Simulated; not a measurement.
# Cs2AgSbBr6 (Fm-3m): a band-gap study from r2SCAN to G0W0 at the band limit

The study climbs from cheap functionals to G0W0 on Cs2AgSbBr6 (Fm-3m) and then asks what each convergence step is worth.

Method: density functionals, hybrids, G0W0, plane waves, PAW.

**What was measured.**

- Gap 2.18 eV: indirect optical gap from Tauc plot; photothermal deflection spectroscopy; film (solution-processed film on quartz, about 200 nm thick) (“Bandgap Lowering in Mixed Alloys of Cs2Ag(SbxBi1-x)Br6 Double Perovskite Thin Films”, 2020, arxiv:2007.00388).

In doubt: one-shot GW on d or f shells is unsure (step 6), so the values of those runs are not to be relied on.

### 1. The starting structure

The structure is cubic, space group Fm-3m (No. 225). The conventional cell has a = 11.379 Å, b = 11.379 Å, c = 11.379 Å, α = 90.00°, β = 90.00°, γ = 90.00°. Cs has 12 Br at 4.02 Å nearest. Ag has 6 Br at 2.86 Å nearest. Nearest to Sb lie 6 Br at 2.83 Å. Br has 1 Sb at 2.83 Å and 1 Ag at 2.86 Å and 4 Cs at 4.02 Å nearest. Farther neighbours and most contacts between anions are not listed.

The cell and positions are those that the Materials Project relaxed with its own functionals (PBE, PBE+U or r2SCAN), kept fixed. Spin-orbit coupling is left out unless a step names it. The default PAW set here is soft_2. Its files were made with PBE.

### 2. r2SCAN bands

The cheap functional maps the bands first; the places of the edges decide which points the dearer methods must see.

This step: DFT, r2SCAN, plane waves, PAW.

File input.yaml:

```yaml
crystal:
  lattice:
    - [0.0, 5.689253, 5.689253]
    - [5.689253, 0.0, 5.689253]
    - [5.689253, 5.689253, 0.0]
  atoms:
    - { symbol: Cs, position: [0.75, 0.75, 0.75] }
    - { symbol: Cs, position: [0.25, 0.25, 0.25] }
    - { symbol: Ag, position: [0.5, 0.5, 0.5] }
    - { symbol: Sb, position: [0.0, 0.0, 0.0] }
    - { symbol: Br, position: [0.751554, 0.248446, 0.248446] }
    - { symbol: Br, position: [0.248446, 0.248446, 0.751554] }
    - { symbol: Br, position: [0.248446, 0.751554, 0.751554] }
    - { symbol: Br, position: [0.248446, 0.751554, 0.248446] }
    - { symbol: Br, position: [0.751554, 0.248446, 0.751554] }
    - { symbol: Br, position: [0.751554, 0.751554, 0.248446] }
kpoints:
  mp_grid: { grid: [4, 4, 4] }
  band_path:
    path:
      - [[0.0, 0.0, 0.0], [0.5, 0.0, 0.5], [0.625, 0.25, 0.625]]
      - [[0.375, 0.375, 0.75], [0.0, 0.0, 0.0], [0.5, 0.5, 0.5], [0.5, 0.25, 0.75], [0.5, 0.0, 0.5]]
    npoints: 10
hamiltonian:
  xc: r2scan
scf:
  occupations: { method: fermi_dirac, width: 0.02 }
  n_extra_bands: 7
output:
  eigenvalues: true
```

Started as:

```console
> dft run input.yaml --threads 16 --pin off --max-ram 82944MiB --backend cuda --events-out ev --progress --plain --runs-dir out --devices 1 --max-vram 78GiB
```

Numbers of over 12 decimals in the logs are rounded to 6 here.

Output:

```text
scf.n_extra_bands = 7 over 47 filled bands (N_el = 94.0): the run solves 54 bands
GPUs: using 1 of 1 available (devices: 1).
Engine: dft, aarch64-unknown-linux-gnu
Pseudopotentials: kind: paw
Pseudopotential: Cs, paw, valence charge 9, recommended cutoff 500 eV (meta_gga), Cs.paw
Pseudopotential: Ag, paw, valence charge 19, recommended cutoff 500 eV (meta_gga), Ag.paw
Pseudopotential: Sb, paw, valence charge 15, recommended cutoff 500 eV (meta_gga), Sb.paw
Pseudopotential: Br, paw, valence charge 7, recommended cutoff 500 eV (meta_gga), Br.paw
Functional definition: r2SCAN
  parameter k0 = 0.174
  parameter k1 = 0.065
  parameter a1 = 4.9479
  exchange = r2scan_x(k0 = k0, k1 = k1, a1 = a1)
  correlation = r2scan_c
device memory: the entry about to start is reckoned to put 10.5 GiB on a device that reports 147.2 GiB free (of which the cap on the GPU budget leaves the run 78.0 GiB)
GPU FFT provider: cuFFT
GPU libraries: cuBLAS 13.8.1, cuFFT 12.4.0, cuSOLVER 12.3.2
GPU matrix products: emulated (plane waves: as basis.precision tells), large ones in fixed point in workspaces of 1.00 GiB
Crystal: 10 atoms, lattice volume = 368.295 Å³
Basis set: ecut = 500 eV, 9377 PW (Γ), exchange–correlation on 240×240×240 points (64 copies of the dense FFT grid, shifted against one another)
Bands: 54, of which v1, the nominal top of the filled ones, is band 47 counted from 1 (46 counted from 0)
Symmetry: 48 space group operations
Space group: Fm-3m (ITA 225), of the structure as read, at distance tolerance 7.2e-5 Å
k-points: 8 of 64
Non-local potential: Cs, projectors of the file, l = 0: 3, l = 1: 2, l = 2: 2, l = 3: 2
Non-local potential: Ag, projectors of the file, l = 0: 3, l = 1: 2, l = 2: 2, l = 3: 1
Non-local potential: Sb, projectors of the file, l = 0: 2, l = 1: 2, l = 2: 2, l = 3: 2
Non-local potential: Br, projectors of the file, l = 0: 2, l = 1: 2, l = 2: 2
PAW form: soft (Blöchl's): semilocal exchange-correlation on the pseudo side does not see the compensation charge
PAW frozen core: Cs, regenerated for the run's functional (the file was generated under x = pbe(κ = 0.804, μ = 0.219515), c = pbe(β = 0.066725))
PAW frozen core: Ag, regenerated for the run's functional (the file was generated under x = pbe(κ = 0.804, μ = 0.219515), c = pbe(β = 0.066725))
PAW frozen core: Sb, regenerated for the run's functional (the file was generated under x = pbe(κ = 0.804, μ = 0.219515), c = pbe(β = 0.066725))
PAW frozen core: Br, regenerated for the run's functional (the file was generated under x = pbe(κ = 0.804, μ = 0.219515), c = pbe(β = 0.066725))
PAW one-centre angular grid: Cs, 302 points (default); XC on 160 Gauss nodes
PAW one-centre angular grid: Ag, 590 points (default); XC on 160 Gauss nodes
PAW one-centre angular grid: Sb, 590 points (default); XC on 160 Gauss nodes
PAW one-centre angular grid: Br, 302 points (default); XC on 160 Gauss nodes
Initial density: superposition of atomic densities (neutral atoms: chi_scale 0, normalization atom), corrected by the library's trained network
Initial wavefunctions: pseudopotential atomic-orbital guess
GPU buffer pool allocated for 216000 grid points (all kernels)
GPU transforms: local potential and band sums: pruned to the plane-wave sphere, on 60×60×60
Functional: x = r2scan, c = r2scan; τ floored in thin density (d = 2e-4 eV/Å³)
SCF iter   1: F=—  HF=-42244.475769 eV  |F-HF|=—  |Δ(HF+E_count)|=         —  Δρ=3.64e-3  dr2=6.94e-2  dr2_τ=1.99e-2  ethr=1.77e-3  ⟨swp⟩=14.1  Hψ=2267  notcnv=0
preconditioner: auto → Resta (q_TF=auto, 2.173 Å⁻¹)  ε∞=3.6  [insulator: Δε(μ)=1.258 eV  Ē_g=10.097 eV  σ=0.020 eV  W_gap=1.00  n_scr=58 (ndim 8)  ℏωp=16.4 eV  f_vac=0.046  D(μ)=0.00/eV (n_scr^D=0)  ε∞_Penn≈3.6]
SCF iter   2: F=—  HF=-42244.506216 eV  |F-HF|=—  |Δ(HF+E_count)|=   3.04e-2  Δρ=1.69e-3  dr2=8.29e-3  dr2_τ=1.05e-3  ethr=7.38e-5  ⟨swp⟩=3.2  Hψ=855  notcnv=0  defer=22
SCF iter   3: F=—  HF=-42244.506005 eV  |F-HF|=—  |Δ(HF+E_count)|=   2.11e-4  Δρ=6.68e-4  dr2=1.64e-3  dr2_τ=9.60e-5  ethr=8.82e-6  ⟨swp⟩=2.1  Hψ=746  notcnv=0  defer=22
SCF iter   4: F=—  HF=-42244.505994 eV  |F-HF|=—  |Δ(HF+E_count)|=   1.09e-5  Δρ=1.51e-4  dr2=9.23e-5  dr2_τ=9.49e-6  ethr=1.74e-6  ⟨swp⟩=2.0  Hψ=777  notcnv=0  defer=22
SCF iter   5: F=—  HF=-42244.506390 eV  |F-HF|=—  |Δ(HF+E_count)|=   3.97e-4  Δρ=4.71e-5  dr2=9.24e-6  dr2_τ=6.72e-7  ethr=9.82e-8  ⟨swp⟩=2.0  Hψ=650  notcnv=0  defer=22
SCF iter   6: F=—  HF=-42244.506393 eV  |F-HF|=—  |Δ(HF+E_count)|=   3.07e-6  Δρ=9.95e-6  dr2=4.83e-7  dr2_τ=2.55e-8  ethr=9.83e-9  ⟨swp⟩=2.0  Hψ=738  notcnv=0  defer=22
SCF iter   7: F=-42244.506394 eV  HF=-42244.506394 eV  |F-HF|=1.10e-8  |Δ(HF+E_count)|=   2.55e-7  Δρ=2.53e-6  dr2=4.40e-8  dr2_τ=1.99e-9  ethr=1.06e-10  ⟨swp⟩=12.5  Hψ=1623  notcnv=0
SCF 1 converged in 7 iterations: F = -42244.506394 eV  dr2 = 4.40e-8
[...]
device memory: the entry about to start is reckoned to put 11.9 GiB on a device that reports 147.2 GiB free (of which the cap on the GPU budget leaves the run 78.0 GiB)
NSCF: frozen V_eff on 62 k-points, pencils in batches of 32, up to order 240
SCF converged after 7 iterations
Free energy (F): -42244.506394 eV
Harris-Foulkes:  -42244.506394 eV  (|F-HF|=1.10e-8)
Internal energy: -42244.506394 eV  (E = F + TS)
E sigma→0 (E₀):  -42244.506394 eV
Fermi energy:    4.308445 eV
--- Per-component energies (eV) ---
  E_band       = -975.498674
  E_kinetic    = 1818.536704
  E_local      = -8572.650767  (includes V_loc(G=0)·N_el)
  E_nonlocal   = 923.654000
  E_hartree    = 3571.523496
  E_xc         = -2132.810487
  E_vxc        = -1324.980861  (∫ρ·V_xc dr)
  E_paw        = -32332.618260  (= ΣΔE_a)
  E_vpaw       = -1037.237458  (= ΣTr[D̂ρ^β])
  E_aug_tail   = 0.000053  (compensation charges beyond the density's cutoff)
  E_vtau       = 74.130266  (kinetic-family band-sum trace: ∫τ·v_τ [+ j·A + Jᵃ·Aᵃ] dr)
  E_ewald      = -5519.288455
  E_core_change = -0.852678  (= ΣΔE_core)
  E_smearing   = -0.000000  (= −TS)
  E_closure    = 0.000000  (closes the sum)
  Σ components = -42244.506394   (vs F -42244.506394, Δ=0.00e0)
--- Band table (eV; the first three rows and the last of 8) ---
  k-point 0: bands = [... 43 lower, 2.2660, 2.2660, 2.6359, 2.6359, 5.9544, 5.9544, 5.9544, 7.7326, ... 3 higher]
  k-point 1: bands = [... 43 lower, 2.1337, 2.1732, 2.3303, 2.3303, 5.4475, 6.5415, 6.5415, 8.2665, ... 3 higher]
  k-point 2: bands = [... 43 lower, 1.9886, 2.1825, 2.1825, 2.5587, 4.9148, 7.1295, 7.1295, 9.0407, ... 3 higher]
  k-point 7: bands = [... 43 lower, 2.0345, 2.0345, 2.1439, 3.5995, 6.1691, 6.5086, 6.5086, 8.9138, ... 3 higher]
```

The job ended after 2.5 s (1 × NVIDIA GB200 (shared by 2 runs) with 16 threads of Arm Neoverse V2, shared host; peak memory 1.6 GiB).

Reading the cycles: dr2 is the Hartree energy of the density residual (eV), the measure of convergence; HF is the Harris–Foulkes estimate of the energy, which meets the free energy F at convergence.

Numbers from this step:

```
filled bands         : 47
gap                  : 1.207 eV
valence top at       : X
conduction bottom at : L
least direct gap     : 2.218 eV
```

The gap is indirect, with the least direct gap 1.01 eV higher.

Electronic bands along the path, in eV, zero at the top of the highest nominally filled band:

| point | band 44 | band 45 | band 46 | band 47 | band 48 | band 49 | band 50 | band 51 |
| --- | --- | --- | --- | --- | --- | --- | --- | --- |
| Γ | -1.44 | -1.44 | -1.07 | -1.07 | 2.25 | 2.25 | 2.25 | 4.03 |
| halfway | -1.71 | -1.45 | -1.07 | -1.07 | 2.46 | 2.46 | 2.58 | 4.72 |
| X | -1.77 | -1.46 | -1.08 | 0.00 | 2.64 | 2.64 | 2.94 | 4.39 |
| halfway | -1.77 | -1.49 | -1.17 | -0.04 | 2.48 | 2.77 | 2.92 | 4.60 |
| U | -1.75 | -1.61 | -1.35 | -0.19 | 2.18 | 2.86 | 3.07 | 5.07 |
| jump to K | -1.75 | -1.61 | -1.35 | -0.19 | 2.18 | 2.86 | 3.07 | 5.07 |
| halfway | -1.66 | -1.55 | -1.52 | -1.15 | 1.93 | 2.50 | 3.19 | 4.79 |
| Γ | -1.44 | -1.44 | -1.07 | -1.07 | 2.25 | 2.25 | 2.25 | 4.03 |
| halfway | -1.57 | -1.53 | -1.38 | -1.38 | 1.74 | 2.83 | 2.83 | 4.56 |
| L | -1.72 | -1.53 | -1.53 | -1.15 | 1.21 | 3.42 | 3.42 | 5.33 |
| halfway | -1.72 | -1.68 | -1.51 | -0.55 | 1.68 | 3.13 | 3.28 | 5.60 |
| W | -1.67 | -1.67 | -1.56 | -0.11 | 2.46 | 2.80 | 2.80 | 5.21 |
| halfway | -1.77 | -1.52 | -1.27 | -0.06 | 2.54 | 2.69 | 2.90 | 4.78 |
| X | -1.77 | -1.46 | -1.08 | 0.00 | 2.64 | 2.64 | 2.94 | 4.39 |

### 3. r2SCAN+SOC

The many-body steps leave out spin-orbit coupling, so its effect is taken from a two-component run, with twice the bands.

This step: DFT, r2SCAN with spin-orbit coupling, plane waves, PAW.

input.yaml, the sections that differ from step 2:

```yaml
kpoints:
  mp_grid: { grid: [4, 4, 4] }
  band_path:
    path:
      - [0.0, 0.0, 0.0]
      - [0.5, 0.0, 0.5]
      - [0.625, 0.25, 0.625]
      - [0.375, 0.375, 0.75]
      - [0.5, 0.5, 0.5]
      - [0.5, 0.25, 0.75]
      - [0.5, 0.4, 0.6]
    npoints: 1
scf:
  occupations: { method: fermi_dirac, width: 0.02 }
  n_extra_bands: 14
magnetization:
  noncollinear: true
  spin_orbit: true
# crystal, hamiltonian, output: as in step 2
```

Output:

```text
[...]
GPUs: using 1 of 1 available (devices: 1).
[...]
non-collinear run that drives no moment, with spin-orbit: no starting moment large enough to seed its density (crystal.atoms[].spin), no starting occupations that ask for one, no magnetisation constraint and no magnetic field, so the semilocal B_xc is pinned to zero
[...]
Crystal: 10 atoms, lattice volume = 368.295 Å³
[...]
E_xc         = -2132.837362
  E_vxc        = -1325.116907  (∫ρ·V_xc dr)
  E_paw        = -32267.106107  (= ΣΔE_a)
  E_vpaw       = -1037.252747  (= ΣTr[D̂ρ^β])
  E_aug_tail   = 0.000053  (compensation charges beyond the density's cutoff)
  E_vtau       = 74.170629  (kinetic-family band-sum trace: ∫τ·v_τ [+ j·A + Jᵃ·Aᵃ] dr)
  E_ewald      = -5519.288455
  E_core_change = -0.843614  (= ΣΔE_core)
  E_smearing   = -0.000000  (= −TS)
  E_closure    = 0.000000  (closes the sum)
  Σ components = -42179.730540   (vs F -42179.730540, Δ=0.00e0)
--- Band table (eV; the first three rows and the last of 8) ---
[...]
[key lines of the parts left out:]
SCF converged after 9 iterations
```

The job ended after 2.2 s (1 × NVIDIA GB200 (shared by 2 runs) with 16 threads; peak memory 2.1 GiB).

Numbers from this step:

- gap: 1.169 eV
- valence top at: X
- conduction bottom at: L
- least direct gap: 2.163 eV

The gap stands −0.04 eV against r2SCAN.

### 4. HSE06

The screened hybrid is the usual rung above semilocal functionals: a quarter of exact exchange, cut off beyond a few ångström.

This step: DFT, HSE06, plane waves, PAW.

Edit input.yaml of step 3 so:

```diff
@@ -17,3 +17,3 @@
 kpoints:
-  mp_grid: { grid: [4, 4, 4] }
+  mp_grid: { grid: [2, 2, 2] }
   band_path:
@@ -29,9 +29,6 @@
 hamiltonian:
-  xc: r2scan
+  xc: hse06
 scf:
-  occupations: { method: fermi_dirac, width: 0.02 }
-  n_extra_bands: 14
-magnetization:
-  noncollinear: true
-  spin_orbit: true
+  occupations: { method: fixed }
+  n_extra_bands: 7
 output:
```

Output:

```text
[...]
GPUs: using 1 of 1 available (devices: 1).
[...]
davidson cushion auto → on  (no smearing: the cushion is to keep the highest requested band from converging to the state above it; pin scf.eigensolver.cushion to override)
[...]
Crystal: 10 atoms, lattice volume = 368.295 Å³
Basis set: ecut = 420 eV, 7239 PW (Γ)
Bands: 54, of which v1, the nominal top of the filled ones, is band 47 counted from 1 (46 counted from 0)
[...]
Free energy (F): -42155.409247 eV
Frozen-core exchange: fock
[...]
Internal energy: -42155.409247 eV  (E = F + TS)
E sigma→0 (E₀):  -42155.409247 eV
Fermi energy:    3.384084 eV
[...]
--- Band table (eV) ---
  k-point 0: bands = [... 43 lower, 1.8261, 1.8261, 2.1383, 2.1383, 6.0851, 6.0851, 6.0851, 7.7818, ... 3 higher]
  k-point 1: bands = [... 43 lower, 1.5408, 1.6971, 1.6971, 2.2683, 5.0516, 7.3348, 7.3348, 9.1047, ... 3 higher]
  k-point 2: bands = [... 43 lower, 1.3791, 1.8121, 2.1322, 3.3841, 6.5119, 6.5119, 6.8358, 8.4430, ... 3 higher]
```

Wall time 5.7 s (1 × NVIDIA GB200 (shared by 2 runs) with 16 threads); peak memory 1.4 GiB; 34 s of CPU time.

Numbers from this step:

* gap: 1.668 eV
* valence top at: X
* conduction bottom at: L
* least direct gap: 2.692 eV

The gap stands +0.46 eV against r2SCAN.

### 5. HSE06+SOC

This step: DFT, HSE06 with spin-orbit coupling, plane waves, PAW.

Edit input.yaml of step 4 so:

```diff
@@ -32,3 +32,6 @@
   occupations: { method: fixed }
-  n_extra_bands: 7
+  n_extra_bands: 14
+magnetization:
+  noncollinear: true
+  spin_orbit: true
 output:
```

Output:

```text
[...]
GPUs: using 1 of 1 available (devices: 1).
[...]
Crystal: 10 atoms, lattice volume = 368.295 Å³
Basis set: ecut = 420 eV, 7239 PW (Γ)
Bands: 108, of which v1, the nominal top of the filled ones, is band 94 counted from 1 (93 counted from 0)
Symmetry: 48 space group operations + 48 with time reversal
[...]
k-points: 3 of 8
Projection manifold: j_resolved (fully-relativistic pseudo-atomic orbitals)
[...]
site 6: m = (+0.0000, +0.0000, +0.0000) μB, |m| = 0.0000 μB  (R = 1.17 Å)
  site 7: m = (+0.0000, +0.0000, +0.0000) μB, |m| = 0.0000 μB  (R = 1.17 Å)
  site 8: m = (+0.0000, +0.0000, +0.0000) μB, |m| = 0.0000 μB  (R = 1.17 Å)
  site 9: m = (+0.0000, +0.0000, +0.0000) μB, |m| = 0.0000 μB  (R = 1.17 Å)
Free energy (F): -42144.600476 eV
Frozen-core exchange: fock
[...]
Internal energy: -42144.600476 eV  (E = F + TS)
E sigma→0 (E₀):  -42144.600476 eV
Fermi energy:    3.408256 eV
[...]
--- Band table (eV) ---
[...]
```

Wall time 17 s (1 × NVIDIA GB200 (shared by 2 runs) with 16 threads); peak memory 2.6 GiB.

Numbers from this step:

| Property | Result |
| --- | --- |
| gap | 1.622 eV |
| valence top at | X |
| conduction bottom at | L |
| least direct gap | 2.627 eV |

The gap stands −0.05 eV against HSE06.

### 6. G0W0, 4×4×4 mesh, 714 empty bands, screening to 90 eV, hard PAW files

Now the one-shot GW correction: screening in the RPA, then the self-energy of the levels asked for. This step takes hard PAW files.

This step: G0W0 on r2SCAN, plane waves, PAW.

Edit input.yaml of step 5 so:

```diff
@@ -17,22 +17,13 @@
 kpoints:
-  mp_grid: { grid: [2, 2, 2] }
-  band_path:
-    path:
-      - [0.0, 0.0, 0.0]
-      - [0.5, 0.0, 0.5]
-      - [0.625, 0.25, 0.625]
-      - [0.375, 0.375, 0.75]
-      - [0.5, 0.5, 0.5]
-      - [0.5, 0.25, 0.75]
-      - [0.5, 0.4, 0.6]
-    npoints: 1
+  mp_grid: { grid: [4, 4, 4] }
 hamiltonian:
-  xc: hse06
+  xc: r2scan
+  pseudopotentials: { kind: paw, source: dft }
 scf:
   occupations: { method: fixed }
-  n_extra_bands: 14
-magnetization:
-  noncollinear: true
-  spin_orbit: true
-output:
-  eigenvalues: true
+gw:
+  n_empty_bands: 714
+  ecut_chi: 90.0
+  qp_bands: [v3, c3]
+  qp_kpoints: band_edges
+  screening: { model: contour_deformation }
```

Output:

```text
GPUs: using 1 of 1 available (devices: 1).
[...]
Crystal: 10 atoms, lattice volume = 368.295 Å³
Basis set: ecut = 680 eV, 14841 PW (Γ), exchange–correlation on 288×288×288 points (64 copies of the dense FFT grid, shifted against one another)
Bands: 96, of which v1, the nominal top of the filled ones, is band 80 counted from 1 (79 counted from 0)
Symmetry: 48 space group operations
[...]
k-points: 8 of 64
[...]
1    78      3.5505   -19.6734     2.6800   -16.2640  0.7485     2.8051     2.8211  root
     1    79      3.7080   -23.9589     3.0156   -20.4259  0.7398     3.1826     3.1906  root
[...]
7    80      4.9776   -22.6346     1.7827   -20.5308  0.7641     4.6546     4.6565  root
     7    81      7.5451   -11.1813    -3.2826   -14.9401  0.7688     8.0273     8.0212  root
     7    82      7.8825   -10.5537    -3.4258   -14.4759  0.7603     8.3857     8.3789  root
     7    83      7.8825   -10.5537    -3.4258   -14.4759  0.7603     8.3857     8.3789  root
[key lines of the parts left out:]
SCF converged after 10 iterations
```

It took 41 s on 1 × NVIDIA GB200 (shared by 2 runs) with 16 threads; peak memory 6.8 GiB.

Numbers from this step:

```
bands summed                                 : 794
RPA ε∞ on this mesh (eigenvalues)            : 4.420, 4.420, 4.420
plane waves in the screening matrix          : 725
G0W0 gap on the mesh                         : 1.884 eV
k of the valence top                         : 0, -0.5, -0.5
k of the conduction bottom                   : 0, 0, -0.5
starting gap on the mesh                     : 1.205 eV
least direct G0W0 gap on the computed points : 3.116 eV
```

The gap on the mesh goes from 1.20 eV to 1.88 eV, a correction of +0.68 eV. Between the two edge states, bare exchange in place of the xc potential would open the gap by 5.61 eV, and correlation takes back 4.94 eV.

(Part 1 of 3 ends here.)

[Paths, hosts, dates, memory and timing lines, banners, echoed tables and standing remarks are left out of the program output.]

[Logs are printed without paths, hosts, clocks, repeated set-up lines and the standing remarks that a program may print on its own settings, such as how far it seeks lower states.]

[Runs of the session that timed out or met a known fault of the program may be left out.]

[Cells called generated may have been cut or substituted from an entry of the Crystallography Open Database or the Materials Project.]

[Hosts, paths, dates, database ids (printed as entryN), source tags and the programs' standing remarks are cut or masked in the printed files.]
